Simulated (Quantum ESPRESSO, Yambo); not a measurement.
# A GW run on NaH (Fm-3m) in Yambo, with inputs changed, part 2 of 2

Aim: change inputs of a GW run on NaH (Fm-3m) and see what moves.

Yambo 5.3.0; PBEsol and many-body steps on it, plane waves. Known limits of the many-body steps: not at the basis limit; coarse k mesh.

So far. Step 2 (Base): The gap on the mesh goes from 3.63 eV to 5.86 eV, a correction of +2.23 eV. Step 4 (Core charge in Vxc): Against G0W0 in Yambo (4×4×4 mesh, 41 bands, screening to 108.8 eV, Godby-Needs plasmon pole), the gap moves by +0.000 eV.

### 6. Fewer bands in the self-energy

Level of this step: G0W0 on PBEsol, plane waves, norm-conserving pseudopotentials (Yambo).

gw6.in

```
HF_and_locXC
gw0
dyson
ppa
em1d
rim_cut
RandQpts= 1000000
RandGvec= 1 RL
EXXRLvcs= 76 Ry
VXCRLvcs= 304 Ry
Chimod= "HARTREE"
% BndsRnXp
 1 | 41 |
%
NGsBlkXp= 8 Ry
% LongDrXp
 1 | 1 | 1 |
%
% GbndRnge
 1 | 25 |
%
DysSolver= "n"
ExtendOut
PPAPntXp= 27.21138 eV
% QPkrange
 8 | 8 | 4 | 7 |
 3 | 3 | 4 | 7 |
 1 | 1 | 4 | 7 |
%
```

Run with:

```
OMP_NUM_THREADS=1 mpirun -n 4 yambo -F gw6.in -J gw6,gw1_W -C gw6 > gw6.log
```

Log:

```text
 Yambo, version 5.3.0

 [02] CORE Variables Setup
 =========================

  [... cell, symmetries and grids as in the set-up ...]

  [02.05] Energies & Occupations
  ==============================

  [X] === General ===
  [X] Electronic Temperature                        :  0.000000  0.000000 [eV K]
  [X] Bosonic    Temperature                        :  0.000000  0.000000 [eV K]
  [X] Finite Temperature mode                       : no
  [X] El. density                                   :  0.36790E+24 [cm-3]
  [X] Fermi Level                                   :  0.956122 [eV]

  [X] === Gaps and Widths ===
  [X] Conduction Band Min                           :  3.627706 [eV]
  [X] Valence Band Max                              :  0.000000 [eV]
  [X] Filled Bands                                  :   5
  [X] Empty Bands                                   :    6   41
  [X] Direct Gap                                    :  4.547803 [eV]
  [X] Direct Gap localized at k                     :  3
  [X] Indirect Gap                                  :  3.627706 [eV]
  [X] Indirect Gap between kpts                     :   8   3
  [X] Last valence band width                       :  3.822800 [eV]
  [X] 1st conduction band width                     :  7.118601 [eV]

 [03] Transferred momenta grid and indexing
 ==========================================

 IBZ Q-points                                      :   8
 BZ  Q-points                                      :   64

 K/Q-points units:
 rlu = crystal or reduced units; cc = cartesian coordinates; iku = interal k-units

 Q [1]          [rlu]:  0.000000  0.000000  0.000000
 Q [2]          [rlu]: -0.23364E-18 -0.23364E-18  0.25000
 Q [3]          [rlu]:  0.46728E-18  0.46728E-18 -0.50000
[...]
Q [7]          [rlu]:  0.96887E-17 -0.50000     -0.50000
 Q [8]          [rlu]:  0.250000 -0.500000 -0.250000

 [04] Coloumb potential Random Integration (RIM)
 ===============================================

 Summary of Coulomb integrals for non-metallic bands |Q|[au] RIM/Bare

 Q [1] 0.100000E-4 0.995998 * Q [2] 0.301651 1.065683
 Q [4] 0.348316 1.063731 * Q [6] 0.492594 1.025994
 Q [5] 0.577617 1.019604 * Q [3] 0.603302 1.016617
 Q [7] 0.696633 1.013507 * Q [8] 0.778859 1.010738

 [05] Dipoles
 ============

  [05.01] Setup: observables and procedures
  =========================================

 [06] Dynamic Dielectric Matrix (PPA)
 ====================================

   Sc/G bands                                       :   1  25
   Sc/G damping                                     :  0.100000 ev
   Sc bands terminator                              : no
   Sx RL components                                 :  2109

   QP @ state[ 1 ] K range                          :  1  1
   QP @ state[ 1 ] b range                          :   4   7
   QP @ state[ 2 ] K range                          :  3  3
   QP @ state[ 2 ] b range                          :   4   7
   QP @ state[ 3 ] K range                          :   8   8
   QP @ state[ 3 ] b range                          :   4   7
   GF energies kind                                 : Perdew, Burke & Ernzerhof SOL(X)+Perdew, Burke & Ernzerhof SOL(C)
   GF WF`s kind                                     : Perdew, Burke & Ernzerhof SOL(X)+Perdew, Burke & Ernzerhof SOL(C)
   Xs energies kind                                 : Perdew, Burke & Ernzerhof SOL(X)+Perdew, Burke & Ernzerhof SOL(C)
   Xs WF`s kind                                     : Perdew, Burke & Ernzerhof SOL(X)+Perdew, Burke & Ernzerhof SOL(C)

 [11] Game Over & Game summary
```

This step gave:

```yaml
g0w0_gap_on_the_points_computed: 5.815 eV
starting_gap_on_the_mesh: 3.628 eV
k_of_the_valence_top: 0.25, -0.5, -0.25
k_of_the_conduction_bottom: 0, 0, -0.5
least_direct_g0w0_gap_on_the_computed_points: 6.772 eV
z_at_the_valence_top: 0.7693
z_at_the_conduction_bottom: 0.8341
```

### 7. Pole fitted at another frequency

gw7.in, as its differences from gw6.in of step 6:

```diff
@@ -19,3 +19,3 @@
 % GbndRnge
- 1 | 25 |
+ 1 | 41 |
 %
@@ -23,3 +23,3 @@
 ExtendOut
-PPAPntXp= 27.21138 eV
+PPAPntXp= 15 eV
 % QPkrange
```

Run with:

```
OMP_NUM_THREADS=1 mpirun -n 4 yambo -F gw7.in -J gw7 -C gw7 > gw7.log
```

Log:

```text
 Yambo, version 5.3.0

 [02] CORE Variables Setup
 =========================

  [... cell, symmetries and grids as in the set-up ...]

  [02.05] Energies & Occupations
  ==============================

  [X] === General ===
  [X] Electronic Temperature                        :  0.000000  0.000000 [eV K]
  [X] Bosonic    Temperature                        :  0.000000  0.000000 [eV K]
  [X] Finite Temperature mode                       : no
  [X] El. density                                   :  0.36790E+24 [cm-3]
[...]
QP @ state[ 2 ] b range                          :   4   7
   QP @ state[ 3 ] K range                          :   8   8
   QP @ state[ 3 ] b range                          :   4   7
   GF energies kind                                 : Perdew, Burke & Ernzerhof SOL(X)+Perdew, Burke & Ernzerhof SOL(C)
   GF WF`s kind                                     : Perdew, Burke & Ernzerhof SOL(X)+Perdew, Burke & Ernzerhof SOL(C)
   Xs energies kind                                 : Perdew, Burke & Ernzerhof SOL(X)+Perdew, Burke & Ernzerhof SOL(C)
   Xs WF`s kind                                     : Perdew, Burke & Ernzerhof SOL(X)+Perdew, Burke & Ernzerhof SOL(C)

 [11] Game Over & Game summary
```

Numbers from this step:

- G0W0 gap on the points computed: 5.881 eV
- starting gap on the mesh: 3.628 eV
- k of the valence top: 0.25, -0.5, -0.25
- k of the conduction bottom: 0, 0, -0.5
- least direct G0W0 gap on the computed points: 6.845 eV

Against G0W0 in Yambo (4×4×4 mesh, 41 bands, screening to 108.8 eV, Godby-Needs plasmon pole), the gap moves by +0.024 eV.

### 8. One G vector of screening

gw8.in, as its differences from gw7.in of step 7:

```diff
@@ -14,3 +14,3 @@
 %
-NGsBlkXp= 8 Ry
+NGsBlkXp= 1 RL
 % LongDrXp
@@ -23,3 +23,3 @@
 ExtendOut
-PPAPntXp= 15 eV
+PPAPntXp= 27.21138 eV
 % QPkrange
```

Run with:

```
OMP_NUM_THREADS=1 mpirun -n 4 yambo -F gw8.in -J gw8 -C gw8 > gw8.log
```

Log:

```text
 Yambo, version 5.3.0

 [02] CORE Variables Setup
 =========================

  [... cell, symmetries and grids as in the set-up ...]

  [02.05] Energies & Occupations
  ==============================

  [X] === General ===
  [X] Electronic Temperature                        :  0.000000  0.000000 [eV K]
  [X] Bosonic    Temperature                        :  0.000000  0.000000 [eV K]
  [X] Finite Temperature mode                       : no
  [X] El. density                                   :  0.36790E+24 [cm-3]
  [X] Fermi Level                                   :  0.956122 [eV]

  [X] === Gaps and Widths ===
  [X] Conduction Band Min                           :  3.627706 [eV]
  [X] Valence Band Max                              :  0.000000 [eV]
  [X] Filled Bands                                  :   5
  [X] Empty Bands                                   :    6   41
  [X] Direct Gap                                    :  4.547803 [eV]
  [X] Direct Gap localized at k                     :  3
  [X] Indirect Gap                                  :  3.627706 [eV]
  [X] Indirect Gap between kpts                     :   8   3
  [X] Last valence band width                       :  3.822800 [eV]
  [X] 1st conduction band width                     :  7.118601 [eV]

 [03] Transferred momenta grid and indexing
 ==========================================

 IBZ Q-points                                      :   8
 BZ  Q-points                                      :   64

 K/Q-points units:
 rlu = crystal or reduced units; cc = cartesian coordinates; iku = interal k-units

 Q [1]          [rlu]:  0.000000  0.000000  0.000000
 Q [2]          [rlu]: -0.23364E-18 -0.23364E-18  0.25000
 Q [3]          [rlu]:  0.46728E-18  0.46728E-18 -0.50000
[...]
[Hartree-Fock] Conduction Band Min                :  4.479329 [eV]
  [Hartree-Fock] Valence Band Max                   : -0.189073 [eV]
  [Hartree-Fock] Filled Bands                       :   5
  [Hartree-Fock] Empty Bands                        :    6   41
  [Hartree-Fock] Direct Gap                         :  4.668402 [eV]
  [Hartree-Fock] Direct Gap localized at k          :   7
  [Hartree-Fock] Indirect Gap                       :  4.668402 [eV]
  [Hartree-Fock] Indirect Gap between kpts          :   7   7
  [Hartree-Fock] Last valence band width            :  8.533553 [eV]
  [Hartree-Fock] 1st conduction band width          :  11.94693 [eV]

 [08] Dyson equation: Newton solver
 ==================================

  [08.01] G0W0 (W PPA)
  ====================

  [  GW  ] Bands range     :    1   41
  [GW/PPA] G damping       :  0.100000 [eV]

  QP @ state[ 1 ] K range:  1  1
  QP @ state[ 1 ] b range:   4   7
  QP @ state[ 2 ] K range:  3  3
  QP @ state[ 2 ] b range:   4   7
  QP @ state[ 3 ] K range:   8   8
  QP @ state[ 3 ] b range:   4   7

   Sc/G bands                                       :    1   41
   Sc/G damping                                     :  0.100000 ev
   Sc bands terminator                              : no
   Sx RL components                                 :  2109

   QP @ state[ 1 ] K range                          :  1  1
   QP @ state[ 1 ] b range                          :   4   7
   QP @ state[ 2 ] K range                          :  3  3
   QP @ state[ 2 ] b range                          :   4   7
   QP @ state[ 3 ] K range                          :   8   8
   QP @ state[ 3 ] b range                          :   4   7
   GF energies kind                                 : Perdew, Burke & Ernzerhof SOL(X)+Perdew, Burke & Ernzerhof SOL(C)
   GF WF`s kind                                     : Perdew, Burke & Ernzerhof SOL(X)+Perdew, Burke & Ernzerhof SOL(C)
   Xs energies kind                                 : Perdew, Burke & Ernzerhof SOL(X)+Perdew, Burke & Ernzerhof SOL(C)
   Xs WF`s kind                                     : Perdew, Burke & Ernzerhof SOL(X)+Perdew, Burke & Ernzerhof SOL(C)

 [11] Game Over & Game summary
```

The run ended normally, though the input holds a fault or crude settings.

The fault put into this input: one G vector of screening. It printed a gap of 6.03 eV, an artefact of the input.

### 9. A database that isn't there

gw9.in, as its differences from gw8.in of step 8:

```diff
@@ -14,3 +14,3 @@
 %
-NGsBlkXp= 1 RL
+NGsBlkXp= 8 Ry
 % LongDrXp
@@ -29 +29,2 @@
 %
+GfnQPdb= "E < ./none/ndb.QP"
```

Run with:

```
OMP_NUM_THREADS=1 mpirun -n 4 yambo -F gw9.in -J gw9,gw1_W -C gw9 > gw9.log
```

Log:

```text
 Yambo, version 5.3.0

 [02] CORE Variables Setup
 =========================

  [... cell, symmetries and grids as in the set-up ...]

  [02.05] Energies & Occupations
  ==============================

  [X] === General ===
  [X] Electronic Temperature                        :  0.000000  0.000000 [eV K]
  [X] Bosonic    Temperature                        :  0.000000  0.000000 [eV K]
  [X] Finite Temperature mode                       : no
  [X] El. density                                   :  0.36790E+24 [cm-3]
  [X] Fermi Level                                   :  0.956122 [eV]

  [X] === Gaps and Widths ===
  [X] Conduction Band Min                           :  3.627706 [eV]
  [X] Valence Band Max                              :  0.000000 [eV]
  [X] Filled Bands                                  :   5
  [X] Empty Bands                                   :    6   41
  [X] Direct Gap                                    :  4.547803 [eV]
  [X] Direct Gap localized at k                     :  3
  [X] Indirect Gap                                  :  3.627706 [eV]
  [X] Indirect Gap between kpts                     :   8   3
  [X] Last valence band width                       :  3.822800 [eV]
  [X] 1st conduction band width                     :  7.118601 [eV]

 [03] Transferred momenta grid and indexing
 ==========================================

 IBZ Q-points                                      :   8
 BZ  Q-points                                      :   64

 K/Q-points units:
 rlu = crystal or reduced units; cc = cartesian coordinates; iku = interal k-units

 Q [1]          [rlu]:  0.000000  0.000000  0.000000
 Q [2]          [rlu]: -0.23364E-18 -0.23364E-18  0.25000
 Q [3]          [rlu]:  0.46728E-18  0.46728E-18 -0.50000
[...]
Q [7]          [rlu]:  0.96887E-17 -0.50000     -0.50000
 Q [8]          [rlu]:  0.250000 -0.500000 -0.250000

 [04] Coloumb potential Random Integration (RIM)
 ===============================================

 Summary of Coulomb integrals for non-metallic bands |Q|[au] RIM/Bare

 Q [1] 0.100000E-4 0.995998 * Q [2] 0.301651 1.065683
 Q [4] 0.348316 1.063731 * Q [6] 0.492594 1.025994
 Q [5] 0.577617 1.019604 * Q [3] 0.603302 1.016617
 Q [7] 0.696633 1.013507 * Q [8] 0.778859 1.010738

 [05] External/Internal QP corrections
 =====================================

 [06] Dipoles
 ============

  [06.01] Setup: observables and procedures
  =========================================

 [07] Dynamic Dielectric Matrix (PPA)
 ====================================

   Sc/G bands                                       :    1   41
   Sc/G damping                                     :  0.100000 ev
   Sc bands terminator                              : no
   Sx RL components                                 :  2109

   QP @ state[ 1 ] K range                          :  1  1
   QP @ state[ 1 ] b range                          :   4   7
   QP @ state[ 2 ] K range                          :  3  3
   QP @ state[ 2 ] b range                          :   4   7
   QP @ state[ 3 ] K range                          :   8   8
   QP @ state[ 3 ] b range                          :   4   7
   GF energies kind                                 : Perdew, Burke & Ernzerhof SOL(X)+Perdew, Burke & Ernzerhof SOL(C)
   GF WF`s kind                                     : Perdew, Burke & Ernzerhof SOL(X)+Perdew, Burke & Ernzerhof SOL(C)
   Xs energies kind                                 : Perdew, Burke & Ernzerhof SOL(X)+Perdew, Burke & Ernzerhof SOL(C)
   Xs WF`s kind                                     : Perdew, Burke & Ernzerhof SOL(X)+Perdew, Burke & Ernzerhof SOL(C)

 [12] Game Over & Game summary
```

The run ended normally, though the input holds a fault or crude settings.

The fault put into this input: a database that isn't there. It printed a gap of 5.86 eV, the value of the sound run: the program fell back on what its files hold, so an unchanged gap is no proof of convergence.

### 10. Side by side

```csv
run,mesh,bands,screening cutoff (eV),DFT gap (eV),gap on the mesh (eV),direct (eV)
base,4×4×4,41,108.8,3.628,5.857,6.796
exchange cutoff,4×4×4,41,108.8,3.628,5.932,6.806
core charge in Vxc,4×4×4,41,108.8,3.628,5.857,6.796
no random integration,4×4×4,41,108.8,3.628,5.776,6.715
fewer bands in the self-energy,4×4×4,25,108.8,3.628,5.815,6.772
pole fitted at another frequency,4×4×4,41,108.8,3.628,5.881,6.845
```

### 11. Summary of results

* base: 5.857 eV
* exchange cutoff: 5.932 eV
* core charge in Vxc: 5.857 eV
* no random integration: 5.776 eV
* fewer bands in the self-energy: 5.815 eV
* pole fitted at another frequency: 5.881 eV
* known limits: not at the basis limit; coarse k mesh

What this shows: Exchange cutoff: +0.075 eV against base (keys changed: EXXRLvcs). Core charge in Vxc: no change against base (keys changed: UseNLCC). No random integration: −0.081 eV against base (keys changed: RandQpts). Fewer bands in the self-energy: −0.042 eV against base (keys changed: GbndRnge). Pole fitted at another frequency: +0.024 eV against base (keys changed: PPAPntXp). Bands and cutoff are finite, so the gap is not at the basis limit. The miss can reach some tenths of an eV and take either sign; the mesh is an error of its own. In the G0W0 runs levels were corrected at 3 k points alone, so a gap called «on the mesh» is the least over those, and an edge elsewhere would be missed. The 4×4×4 mesh is coarse for this cell, which bears on the long-range parts of exchange and screening.

[Paths, hosts, dates, memory and timing lines, banners, echoed tables and standing remarks are left out of the program output.]

[Logs are printed without paths, hosts, clocks, repeated set-up lines and the standing remarks that a program may print on its own settings, such as how far it seeks lower states.]

[Runs of the session that timed out or met a known fault of the program may be left out.]

[Hosts, paths, dates, database ids (printed as entryN), source tags and the programs' standing remarks are cut or masked in the printed files.]

[This study's Quantum ESPRESSO runs used version 7.5.]
